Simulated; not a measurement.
# H_F in MgF2 (P4_2/mnm), charge +1

How does the lattice of MgF2 (P4_2/mnm) respond to H_F at charge +1, and which states lie at the filling edge? The model is a cell of 72 host atoms with 1 F taken out and 1 H put in.

Calculated with an electronic-structure code; plane-wave PAW DFT, PBEsol and r2SCAN; relaxation and single points of a defect supercell at fixed charge in a uniform background.

### Step 1. Set-up

The cell holds 72 atoms: 24 Mg, 47 F and 1 H. Its edges and angles: a = 9.279 Å, b = 9.279 Å, c = 9.191 Å, α = 90.0°, β = 90.0°, γ = 90.0°. It derives from MgF2 (space group P4_2/mnm). Nearest the centre at fractional (0.402, 0.598, 0.500): H28 at 0.00 Å, Mg25 at 1.99 Å, Mg62 at 2.00 Å, Mg68 at 2.00 Å, F48 at 2.58 Å, F29 at 2.82 Å, F15 at 2.82 Å, F35 at 2.82 Å. The cell carries charge +1.

Screening for the image-charge correction: ε∞ = (2.03, 2.03, 2.06), ε0 = (5.73, 5.73, 4.84), from a response run on this crystal (DFPT, PBEsol) at that run's own cell.

The cell's shortest repeat is 9.2 Å.

The run is spin-polarised, with the moment locked to 1 μB.

### Step 2. Geometry, PBEsol

Each atom starts 0.05 Å or so off its site in a random direction: a symmetric start keeps its symmetry, and would miss off-centre moves and Jahn–Teller distortions. Forces are taken at one point at (¼, ¼, ¼). The cell holds 1 electron fewer than the neutral one, with a uniform background that keeps it neutral on the whole. The electron count is odd, so at least one spin is unpaired; this run locks the moment at 1 μB.

Input file qp1_M1.relax/input.yaml:

```yaml
crystal:
  lattice:
    - [9.27873723, 0.0, 0.0]
    - [0.0, 9.27873723, 0.0]
    - [0.0, 0.0, 9.19092355]
  atoms:
    - { symbol: Mg, position: [0.25, 0.25, 0.16666667] }
    - { symbol: Mg, position: [0.0, 0.0, 0.0] }
    - { symbol: F, position: [0.34826869, 0.34826869, 0.0] }
    - { symbol: F, position: [0.40173131, 0.09826869, 0.16666667] }
    - { symbol: F, position: [0.15173131, 0.15173131, 0.0] }
    - { symbol: F, position: [0.09826869, 0.40173131, 0.16666667] }
    - { symbol: Mg, position: [0.25, 0.25, 0.5] }
    - { symbol: Mg, position: [0.0, 0.0, 0.33333333] }
    - { symbol: F, position: [0.34826869, 0.34826869, 0.33333333] }
    - { symbol: F, position: [0.40173131, 0.09826869, 0.5] }
    - { symbol: F, position: [0.15173131, 0.15173131, 0.33333333] }
    - { symbol: F, position: [0.09826869, 0.40173131, 0.5] }
    - { symbol: Mg, position: [0.25, 0.25, 0.83333333] }
    - { symbol: Mg, position: [0.0, 0.0, 0.66666667] }
    - { symbol: F, position: [0.34826869, 0.34826869, 0.66666667] }
    - { symbol: F, position: [0.40173131, 0.09826869, 0.83333333] }
    - { symbol: F, position: [0.15173131, 0.15173131, 0.66666667] }
    - { symbol: F, position: [0.09826869, 0.40173131, 0.83333333] }
    - { symbol: Mg, position: [0.25, 0.75, 0.16666667] }
    - { symbol: Mg, position: [0.0, 0.5, 0.0] }
    - { symbol: F, position: [0.34826869, 0.84826869, 0.0] }
    - { symbol: F, position: [0.40173131, 0.59826869, 0.16666667] }
    - { symbol: F, position: [0.15173131, 0.65173131, 0.0] }
    - { symbol: F, position: [0.09826869, 0.90173131, 0.16666667] }
    - { symbol: Mg, position: [0.25, 0.75, 0.5] }
    - { symbol: Mg, position: [0.0, 0.5, 0.33333333] }
    - { symbol: F, position: [0.34826869, 0.84826869, 0.33333333] }
    - { symbol: H, position: [0.40173131, 0.59826869, 0.5] }
    - { symbol: F, position: [0.15173131, 0.65173131, 0.33333333] }
    - { symbol: F, position: [0.09826869, 0.90173131, 0.5] }
    - { symbol: Mg, position: [0.25, 0.75, 0.83333333] }
    - { symbol: Mg, position: [0.0, 0.5, 0.66666667] }
    - { symbol: F, position: [0.34826869, 0.84826869, 0.66666667] }
    - { symbol: F, position: [0.40173131, 0.59826869, 0.83333333] }
    - { symbol: F, position: [0.15173131, 0.65173131, 0.66666667] }
    - { symbol: F, position: [0.09826869, 0.90173131, 0.83333333] }
    - { symbol: Mg, position: [0.75, 0.25, 0.16666667] }
    - { symbol: Mg, position: [0.5, 0.0, 0.0] }
    - { symbol: F, position: [0.84826869, 0.34826869, 0.0] }
    - { symbol: F, position: [0.90173131, 0.09826869, 0.16666667] }
    - { symbol: F, position: [0.65173131, 0.15173131, 0.0] }
    - { symbol: F, position: [0.59826869, 0.40173131, 0.16666667] }
    - { symbol: Mg, position: [0.75, 0.25, 0.5] }
    - { symbol: Mg, position: [0.5, 0.0, 0.33333333] }
    - { symbol: F, position: [0.84826869, 0.34826869, 0.33333333] }
    - { symbol: F, position: [0.90173131, 0.09826869, 0.5] }
    - { symbol: F, position: [0.65173131, 0.15173131, 0.33333333] }
    - { symbol: F, position: [0.59826869, 0.40173131, 0.5] }
    - { symbol: Mg, position: [0.75, 0.25, 0.83333333] }
    - { symbol: Mg, position: [0.5, 0.0, 0.66666667] }
    - { symbol: F, position: [0.84826869, 0.34826869, 0.66666667] }
    - { symbol: F, position: [0.90173131, 0.09826869, 0.83333333] }
    - { symbol: F, position: [0.65173131, 0.15173131, 0.66666667] }
    - { symbol: F, position: [0.59826869, 0.40173131, 0.83333333] }
    - { symbol: Mg, position: [0.75, 0.75, 0.16666667] }
    - { symbol: Mg, position: [0.5, 0.5, 0.0] }
    - { symbol: F, position: [0.84826869, 0.84826869, 0.0] }
    - { symbol: F, position: [0.90173131, 0.59826869, 0.16666667] }
    - { symbol: F, position: [0.65173131, 0.65173131, 0.0] }
    - { symbol: F, position: [0.59826869, 0.90173131, 0.16666667] }
    - { symbol: Mg, position: [0.75, 0.75, 0.5] }
    - { symbol: Mg, position: [0.5, 0.5, 0.33333333] }
    - { symbol: F, position: [0.84826869, 0.84826869, 0.33333333] }
    - { symbol: F, position: [0.90173131, 0.59826869, 0.5] }
    - { symbol: F, position: [0.65173131, 0.65173131, 0.33333333] }
    - { symbol: F, position: [0.59826869, 0.90173131, 0.5] }
    - { symbol: Mg, position: [0.75, 0.75, 0.83333333] }
    - { symbol: Mg, position: [0.5, 0.5, 0.66666667] }
    - { symbol: F, position: [0.84826869, 0.84826869, 0.66666667] }
    - { symbol: F, position: [0.90173131, 0.59826869, 0.83333333] }
    - { symbol: F, position: [0.65173131, 0.65173131, 0.66666667] }
    - { symbol: F, position: [0.59826869, 0.90173131, 0.83333333] }
  host:
    repeats: [2, 2, 3]
    atoms:
      - { symbol: Mg, position: [0.5, 0.5, 0.5] }
      - { symbol: Mg, position: [0.0, 0.0, 0.0] }
      - { symbol: F, position: [0.69653738, 0.69653738, 0.0] }
      - { symbol: F, position: [0.80346262, 0.19653738, 0.5] }
      - { symbol: F, position: [0.30346262, 0.30346262, 0.0] }
      - { symbol: F, position: [0.19653738, 0.80346262, 0.5] }
total_charge: 1
basis:
  ecutwfc: 420
  xc_grid: 2
hamiltonian:
  xc: pbesol
  pseudopotentials: { kind: paw, paw: { folder: soft_1 }, xc_functional: pbe }
kpoints:
  mp_grid: { grid: [1, 1, 1], shift: [0.25, 0.25, 0.25] }
magnetization:
  spin_polarized: true
  initial_magnetization: 1
  spin_locking: { lock_magnetization: hard }
scf:
  occupations: { method: fixed }
  max_iter: 60
output:
  forces: true
  charged_corrections:
    epsilon: [2.03, 2.03, 2.06]
    static_epsilon: [5.73, 5.73, 4.84]
    defect_position: [0.401731, 0.598269, 0.5]
relax:
  f_tol: 0.02
  max_steps: 80
  random_displacement: { amplitude: 0.05, seed: 6462 }
checkpoint:
  write: "../qp1_M1.relax.run"
  compress: false
  write_wavefunctions: true
  write_every: 100000
```

The run is started by

```sh
> dft run input.yaml --threads 4 --pin off --max-ram 7536MiB --backend cpu --events-out ev --progress --plain --runs-dir out
```

Numbers of over 12 decimals in the logs are rounded to 6 here.

The program printed:

```text
[... repeated set-up lines and file paths are left out, and long positions are rounded to six places ...]
Engine: dft, aarch64-unknown-linux-gnu
Pseudopotentials: kind: paw
Pseudopotential: Mg, paw, valence charge 10, recommended cutoff 420 eV (normal), soft_1/Mg.paw
Pseudopotential: F, paw, valence charge 7, recommended cutoff 420 eV (normal), soft_1/F.paw
Pseudopotential: H, paw, valence charge 1, recommended cutoff 420 eV (normal), soft_1/H.paw
Functional definition: PBEsol
  exchange = pbesol_x
  correlation = pbesol_c
Crystal: 72 atoms, lattice volume = 791.292 Å³
Basis set: ecut = 420 eV, 15483 PW (Γ), exchange–correlation on 128×128×128 points (8 copies of the dense FFT grid, shifted against one another)
Bands: 357, of which v1, the nominal top of the filled ones, is band 285 counted from 1 (284 counted from 0)
Symmetry: 1 space group operations
k-points: 1
Non-local potential: Mg, projectors of the file, l = 0: 3, l = 1: 2, l = 2: 1
Non-local potential: F, projectors of the file, l = 0: 2, l = 1: 2, l = 2: 1
Non-local potential: H, projectors of the file, l = 0: 2, l = 1: 1
PAW form: soft (Blöchl's): semilocal exchange-correlation on the pseudo side does not see the compensation charge
PAW frozen core: Mg, regenerated for the run's functional, and the local potential with it (the file was generated under x = pbe(κ = 0.804, μ = 0.219515), c = pbe(β = 0.066725))
PAW frozen core: F, regenerated for the run's functional, and the local potential with it (the file was generated under x = pbe(κ = 0.804, μ = 0.219515), c = pbe(β = 0.066725))
PAW one-centre angular grid: Mg, 110 points (default); XC on 64 Gauss nodes
PAW one-centre angular grid: F, 110 points (default); XC on 64 Gauss nodes
PAW one-centre angular grid: H, 110 points (default); XC on 64 Gauss nodes
Initial density: superposition of atomic densities (chi_scale 0.1, normalization cell, long waves kept (reshape's long-wave potential 0.44 eV rms))
Starting moments: Σ|m| = 1 μB on 72 of 72 sites
Initial wavefunctions: pseudopotential atomic-orbital guess
Functional: x = pbesol(κ = 0.804, μ = 0.123457), c = pbesol(β = 0.046)
SCF iter   1: F=—  HF=-83674.387377 eV  |F-HF|=—  |Δ(HF+E_count)|=         —  Δρ=6.17e-2 (↑5.86e-2 ↓6.17e-2)  dr2=8.18e1  dr2_m=1.27e-1  M=1.000 μB ∫|m|=1.049 μB  β_m=0.30  ethr=3.10e-3  ⟨swp⟩=5.0  Hψ=2116  notcnv=0  defer=138
preconditioner: auto → Resta (q_TF=auto, 2.582 Å⁻¹)  ε∞=3.0  [insulator: Δε(μ)=0.157 eV  Ē_g=18.063 eV  n_scr=250 (ndim 8)  ℏωp=25.6 eV  f_vac=0.003  ε∞_Penn≈3.0]
spin=Collinear: Resta preconditioning applied to the charge; magnetization (m = ρ↑ − ρ↓) channel mixes plain (no charge-response kernel on spin).
SCF iter   2: F=—  HF=-83655.611440 eV  |F-HF|=—  |Δ(HF+E_count)|=    1.88e1  Δρ=3.66e-2 (↑3.46e-2 ↓3.66e-2)  dr2=3.34e1  dr2_m=4.51e-2  M=1.000 μB ∫|m|=1.049 μB  β_m=0.50  ethr=3.10e-3  ⟨swp⟩=2.5  Hψ=1294  notcnv=0  defer=136
SCF iter   3: F=—  HF=-83646.987059 eV  |F-HF|=—  |Δ(HF+E_count)|=    8.62e0  Δρ=1.70e-2 (↑1.08e-2 ↓1.70e-2)  dr2=6.19e0  dr2_m=3.30e-1  M=1.000 μB ∫|m|=1.151 μB  β_m=0.58  ethr=3.10e-3  ⟨swp⟩=2.5  Hψ=1298  notcnv=0  defer=140
SCF iter   4: F=—  HF=-83645.899609 eV  |F-HF|=—  |Δ(HF+E_count)|=    1.09e0  Δρ=6.25e-3 (↑5.65e-3 ↓6.25e-3)  dr2=1.19e0  dr2_m=5.21e-2  M=1.000 μB ∫|m|=1.086 μB  β_m=0.72  ethr=1.09e-3  ⟨swp⟩=2.5  Hψ=1056  notcnv=0  defer=139
SCF iter   5: F=—  HF=-83645.910472 eV  |F-HF|=—  |Δ(HF+E_count)|=   1.09e-2  Δρ=2.38e-2 (↑2.65e-3 ↓2.38e-2)  dr2=6.83e0  dr2_m=9.26e-1  M=1.000 μB ∫|m|=1.170 μB  β_m=0.54  ethr=2.10e-4  ⟨swp⟩=3.0  Hψ=965  notcnv=0  defer=141  recentre
SCF iter   6: F=—  HF=-83645.699447 eV  |F-HF|=—  |Δ(HF+E_count)|=   2.11e-1  Δρ=3.36e-3 (↑1.96e-3 ↓3.36e-3)  dr2=2.00e-1  dr2_m=1.10e-2  M=1.000 μB ∫|m|=1.066 μB  β_m=0.57  ethr=2.10e-4  ⟨swp⟩=3.0  Hψ=878  notcnv=0  defer=141
SCF iter   7: F=—  HF=-83645.696478 eV  |F-HF|=—  |Δ(HF+E_count)|=   2.97e-3  Δρ=2.41e-3 (↑6.96e-4 ↓2.41e-3)  dr2=4.88e-2  dr2_m=9.94e-3  M=1.000 μB ∫|m|=1.061 μB  β_m=0.68  ethr=3.51e-5  ⟨swp⟩=2.0  Hψ=918  notcnv=0  defer=141
SCF iter   8: F=—  HF=-83645.702496 eV  |F-HF|=—  |Δ(HF+E_count)|=   6.02e-3  Δρ=2.35e-3 (↑4.36e-4 ↓2.35e-3)  dr2=9.88e-2  dr2_m=9.42e-3  M=1.000 μB ∫|m|=1.065 μB  β_m=0.62  ethr=8.58e-6  ⟨swp⟩=3.0  Hψ=773  notcnv=0  defer=141
SCF iter   9: F=—  HF=-83645.698897 eV  |F-HF|=—  |Δ(HF+E_count)|=   3.60e-3  Δρ=1.43e-3 (↑1.91e-4 ↓1.43e-3)  dr2=1.82e-2  dr2_m=3.47e-3  M=1.000 μB ∫|m|=1.059 μB  β_m=0.59  ethr=8.58e-6  ⟨swp⟩=3.0  Hψ=733  notcnv=0  defer=141
SCF iter  10: F=—  HF=-83645.696777 eV  |F-HF|=—  |Δ(HF+E_count)|=   2.12e-3  Δρ=8.39e-4 (↑8.43e-5 ↓8.39e-4)  dr2=7.45e-3  dr2_m=1.29e-3  M=1.000 μB ∫|m|=1.059 μB  β_m=0.58  ethr=3.20e-6  ⟨swp⟩=2.0  Hψ=966  notcnv=0  defer=141
SCF iter  11: F=—  HF=-83645.697661 eV  |F-HF|=—  |Δ(HF+E_count)|=   8.84e-4  Δρ=5.71e-4 (↑4.49e-5 ↓5.71e-4)  dr2=3.30e-3  dr2_m=6.03e-4  M=1.000 μB ∫|m|=1.058 μB  β_m=0.62  ethr=1.31e-6  ⟨swp⟩=1.5  Hψ=793  notcnv=0  defer=138
SCF iter  12: F=—  HF=-83645.696888 eV  |F-HF|=—  |Δ(HF+E_count)|=   7.73e-4  Δρ=1.51e-4 (↑4.48e-5 ↓1.51e-4)  dr2=3.21e-4  dr2_m=4.23e-5  M=1.000 μB ∫|m|=1.059 μB  β_m=0.61  ethr=5.80e-7  ⟨swp⟩=2.0  Hψ=869  notcnv=0  defer=141
SCF iter  13: F=—  HF=-83645.696837 eV  |F-HF|=—  |Δ(HF+E_count)|=   5.18e-5  Δρ=5.44e-5 (↑2.20e-5 ↓5.44e-5)  dr2=3.71e-5  dr2_m=5.36e-6  M=1.000 μB ∫|m|=1.059 μB  β_m=0.75  ethr=5.65e-8  ⟨swp⟩=2.0  Hψ=869  notcnv=0  defer=141
SCF iter  14: F=—  HF=-83645.696843 eV  |F-HF|=—  |Δ(HF+E_count)|=   6.03e-6  Δρ=2.02e-5 (↑1.21e-5 ↓2.02e-5)  dr2=6.09e-6  dr2_m=4.51e-7  M=1.000 μB ∫|m|=1.059 μB  β_m=0.72  ethr=1.76e-9  ⟨swp⟩=2.0  Hψ=2009  notcnv=0
SCF iter  15: F=—  HF=-83645.696842 eV  |F-HF|=—  |Δ(HF+E_count)|=   4.24e-7  Δρ=1.02e-5 (↑4.33e-6 ↓1.02e-5)  dr2=1.68e-6  dr2_m=1.70e-7  M=1.000 μB ∫|m|=1.059 μB  β_m=0.71  ethr=1.07e-9  ⟨swp⟩=3.0  Hψ=1580  notcnv=0
SCF iter  16: F=-83645.696842 eV  HF=-83645.696842 eV  |F-HF|=2.03e-7  |Δ(HF+E_count)|=   1.10e-7  Δρ=4.34e-6 (↑1.59e-6 ↓4.34e-6)  dr2=3.22e-7  dr2_m=2.37e-8  M=1.000 μB ∫|m|=1.059 μB  ethr=2.95e-10  ⟨swp⟩=2.0  Hψ=1271  notcnv=0
SCF 1 converged in 16 iterations: F = -83645.696842 eV  dr2 = 3.22e-7
  greatest PAW one-centre occupation: 1.000 electrons in one spin orbital (limit 2), on the Mg atom at site 25 (counted from 0), in its partial waves of l = 0
relax step   1: F+E_penalty+E_count = -83645.69684186 eV  Δ(F+E_penalty+E_count) = +0.000e0 eV  max|allowed force component| = 1.878e0 eV/Å  Δτ_max = 0.0000 Å  (16 SCF iters, dr2 threshold 1.00e-5 eV, accepted)
[... the SCF cycles and remarks between the steps are left out from here to the last step ...]
relax step   2: F+E_penalty+E_count = -83646.58833099 eV  Δ(F+E_penalty+E_count) = -8.915e-1 eV  max|allowed force component| = 1.444e0 eV/Å  Δτ_max = 0.0882 Å  (6 SCF iters, dr2 threshold 1.00e-4 eV, accepted)
relax step   3: F+E_penalty+E_count = -83647.31306053 eV  Δ(F+E_penalty+E_count) = -7.247e-1 eV  max|allowed force component| = 9.014e-1 eV/Å  Δτ_max = 0.1998 Å  (6 SCF iters, dr2 threshold 1.00e-4 eV, accepted)
relax step   4: F+E_penalty+E_count = -83647.47603163 eV  Δ(F+E_penalty+E_count) = -1.630e-1 eV  max|allowed force component| = 1.612e-1 eV/Å  Δτ_max = 0.1803 Å  (6 SCF iters, dr2 threshold 1.00e-4 eV, accepted)
relax step   5: F+E_penalty+E_count = -83647.52118148 eV  Δ(F+E_penalty+E_count) = -4.515e-2 eV  max|allowed force component| = 1.230e-1 eV/Å  Δτ_max = 0.1951 Å  (8 SCF iters, dr2 threshold 1.62e-6 eV, accepted)
relax step   6: F+E_penalty+E_count = -83647.55278006 eV  Δ(F+E_penalty+E_count) = -3.160e-2 eV  max|allowed force component| = 6.732e-2 eV/Å  Δτ_max = 0.1951 Å  (8 SCF iters, dr2 threshold 9.45e-7 eV, accepted)
relax step   7: F+E_penalty+E_count = -83647.56117906 eV  Δ(F+E_penalty+E_count) = -8.399e-3 eV  max|allowed force component| = 4.179e-2 eV/Å  Δτ_max = 0.1953 Å  (8 SCF iters, dr2 threshold 1.36e-6 eV, accepted)
relax step   8: F+E_penalty+E_count = -83647.56326302 eV  Δ(F+E_penalty+E_count) = -2.084e-3 eV  max|allowed force component| = 1.221e-2 eV/Å  Δτ_max = 0.0394 Å  (6 SCF iters, dr2 threshold 5.23e-7 eV, accepted)
iter 1 solved again at ethr=2.92e-11 eV; its pass at ethr=3.10e-3 eV (dr2=1.66e-7 eV) is discarded
SCF iter   1: F=—  HF=-83647.563263 eV  |F-HF|=—  |Δ(HF+E_count)|=         —  Δρ=2.83e-6 (↑2.71e-6 ↓2.83e-6)  dr2=1.68e-7  dr2_m=4.33e-9  M=1.000 μB ∫|m|=1.037 μB  β_m=0.30  ethr=2.92e-11  ⟨swp⟩=1.0  Hψ=1726  notcnv=0  defer=130
iter 2 did not close the SCF: its close was put off for a magnetic moment that had not settled (scf_convergence_deferred on its scf_iter line)
SCF iter   2: F=-83647.563263 eV  HF=-83647.563263 eV  |F-HF|=3.63e-8  |Δ(HF+E_count)|=   6.04e-9  Δρ=1.37e-6 (↑1.20e-6 ↓1.37e-6)  dr2=5.71e-8  dr2_m=2.72e-9  M=1.000 μB ∫|m|=1.037 μB  β_m=0.44  ethr=1.76e-11  ⟨swp⟩=2.0  Hψ=1896  notcnv=0
SCF iter   3: F=-83647.563263 eV  HF=-83647.563263 eV  |F-HF|=1.56e-8  |Δ(HF+E_count)|=   3.68e-8  Δρ=6.53e-7 (↑5.16e-7 ↓6.53e-7)  dr2=1.78e-8  dr2_m=8.87e-10  M=1.000 μB ∫|m|=1.037 μB  ethr=1.00e-11  ⟨swp⟩=2.0  Hψ=1645  notcnv=0
SCF 9 converged in 3 iterations: F = -83647.563263 eV  dr2 = 1.78e-8
relax step   9: F+E_penalty+E_count = -83647.56326310 eV  Δ(F+E_penalty+E_count) = -7.618e-8 eV  max|allowed force component| = 1.223e-2 eV/Å  Δτ_max = 0.0000 Å  (3 SCF iters, accepted)
NSCF: frozen V_eff on 1 k-points
the band table was solved once a step of the walk had ended and its energy, with any forces and stress, was formed, with the checks that follow a solve (2925 applications of the Hamiltonian). They found nothing against the state; [...]
SCF converged after 3 iterations
Magnetization: 1.0000 μB (285.0000 up, 284.0000 down)
Absolute magnetization: 1.0359 μB (∫|ρ↑−ρ↓|, with the PAW one-centre terms)
Spin contamination: 0.0016 ħ² per cell (⟨S²⟩ above its minimum at these occupations)
Per-site moments (μB) at R_I (Å): [(0.000261615, 0.819611), (9.608446022531924e-6, 0.819457), (0.000220933, 0.819643), [... 69 left out ...]
Free energy (F): -83647.563263 eV
Harris-Foulkes:  -83647.563263 eV  (|F-HF|=1.56e-8)
Internal energy: -83647.563263 eV  (E = F + TS)
E sigma→0 (E₀):  -83647.563263 eV
Fermi energy:    2.679227 (↑ 2.679227, ↓ 2.080719) eV
--- Per-component energies (eV) ---
  E_band       = -9888.631974
  E_kinetic    = 11051.345917
  E_local      = -66459.897881  (includes V_loc(G=0)·N_el)
  E_nonlocal   = 8798.700626
  E_hartree    = 23312.612601
  E_xc         = -4231.696887
  E_vxc        = -5465.882572  (∫ρ·V_xc dr)
  E_paw        = -16275.467914  (= ΣΔE_a)
  E_vpaw       = -4438.155572  (= ΣTr[D̂ρ^β])
  E_aug_tail   = 0.028772  (compensation charges beyond the density's cutoff)
  E_ewald      = -39846.595999
  E_core_change = 3.407501  (= ΣΔE_core)
  E_smearing   = -0.000000  (= −TS)
  E_closure    = -0.000000  (closes the sum)
  E_deformation_potential = 12.757435  (in the stress; not in F)
  Σ components = -83647.563263   (vs F -83647.563263, Δ=0.00e0)
--- Forces (eV/Å), atoms counted from 1 ---
  atom   1  Mg    -0.00100070     0.00035771    -0.00008840
  atom   2  Mg    -0.00303075     0.00282063    -0.00043569
  [... 12 atoms left out ...]
  atom  15  F      0.00404758    -0.00250948    -0.00175466
  [... 9 atoms left out ...]
  atom  25  Mg    -0.01222761     0.00993930     0.00099955
  [... 2 atoms left out ...]
  atom  28  H     -0.00739812     0.00737261    -0.00049640
  atom  29  F     -0.00187698     0.00231697    -0.00006152
  [... 3 atoms left out ...]
  atom  33  F     -0.00092561    -0.00047335    -0.00003660
  [... 1 atom left out ...]
  atom  35  F     -0.00117095     0.00243252    -0.00221310
  [... 12 atoms left out ...]
  atom  48  F      0.00018665     0.00063931    -0.00010942
  [... 13 atoms left out ...]
  atom  62  Mg     0.00839240    -0.00242976    -0.01099600
  [... 5 atoms left out ...]
  atom  68  Mg     0.00669860    -0.00372346     0.01110922
  [... 2 atoms left out ...]
  atom  71  F      0.00005888     0.00123627     0.00180365
  [... 1 atom left out ...]
  max |Σ_I F_I| component: 4.33e-5 eV/Å
--- Charged-cell corrections in eV (Makov–Payne, q = +1.000 e, ε = [5.730, 5.730, 4.840]) ---
  F (periodic)     = -83647.563263  (uncorrected; the corrections below are reported, never added to it)
  E_corr1          = +0.406973  (monopole, q²α_M/2ε̄L, of the cell on which ε is isotropic)
  F Makov-Payne    = -83647.156290  (F + E_corr1; no measured alignment; for a localised charge, not one spread in a band: unchecked)
  no potential alignment in this run, which stands beside a crystal: run the host's input off dft write-host-input, and read the two finished runs by dft place-levels (neither reads a slab, a wire or a sheet, whose cell leaves a vacuum)
--- Band table (eV) ---
  k-point 0 ↑: bands = ["-68.7604", "-68.7598", "-68.6698", "-68.3273", [... 349 left out ...] "17.7291", "17.7577", "17.7767", "17.8144"]
  k-point 0 ↓: bands = ["-68.7590", "-68.7583", "-68.6681", "-68.3273", [... 349 left out ...] "17.7416", "17.7684", "17.8028", "17.8253"]
--- Relaxed structure (9 steps of the walk, 9 accepted, 0 SCFs on fresh bases) ---
  F+E_penalty+E_count = -83647.56326310 eV   max|allowed force component| = 1.223e-2 eV/Å
  atoms:
    - { symbol: Mg, position: [0.249276, 0.250732, 0.165884] }
    - { symbol: Mg, position: [0.004433, -0.003598, -4.992665180505717e-5] }
    [... 12 atoms left out ...]
    - { symbol: F, position: [0.350389, 0.353553, 0.663445] }
    [... 9 atoms left out ...]
    - { symbol: Mg, position: [0.234468, 0.770365, 0.499945] }
    [... 2 atoms left out ...]
    - { symbol: H, position: [0.328070, 0.537142, 0.500302] }
    - { symbol: F, position: [0.158389, 0.650336, 0.339715] }
    [... 3 atoms left out ...]
    - { symbol: F, position: [0.352880, 0.842373, 0.660930] }
    [... 1 atom left out ...]
    - { symbol: F, position: [0.158366, 0.650351, 0.660224] }
    [... 12 atoms left out ...]
    - { symbol: F, position: [0.591649, 0.410928, 0.499955] }
    [... 13 atoms left out ...]
    - { symbol: Mg, position: [0.514170, 0.488223, 0.318726] }
    [... 5 atoms left out ...]
    - { symbol: Mg, position: [0.514225, 0.488232, 0.681206] }
    [... 2 atoms left out ...]
    - { symbol: F, position: [0.646454, 0.651931, 0.663642] }
    [... 1 atom left out ...]
```

The job ended after 7 min (4 threads of Arm Neoverse N1, shared host; peak memory 3.1 GiB; 28 min of CPU time).

(Continued in part 2 of 3.)

[Logs are printed without paths, hosts, clocks, repeated set-up lines and the standing remarks that a program may print on its own settings, such as how far it seeks lower states.]

[Hosts, paths, dates, database ids (printed as entryN), source tags and the programs' standing remarks are cut or masked in the printed files.]

[A defect's name tells the site on which it was built; relaxed atoms can leave that site.]

[For some hosts the program warned that the k-mesh of the response run may be too coarse for force constants and the static dielectric constant; such warnings are not shown here.]
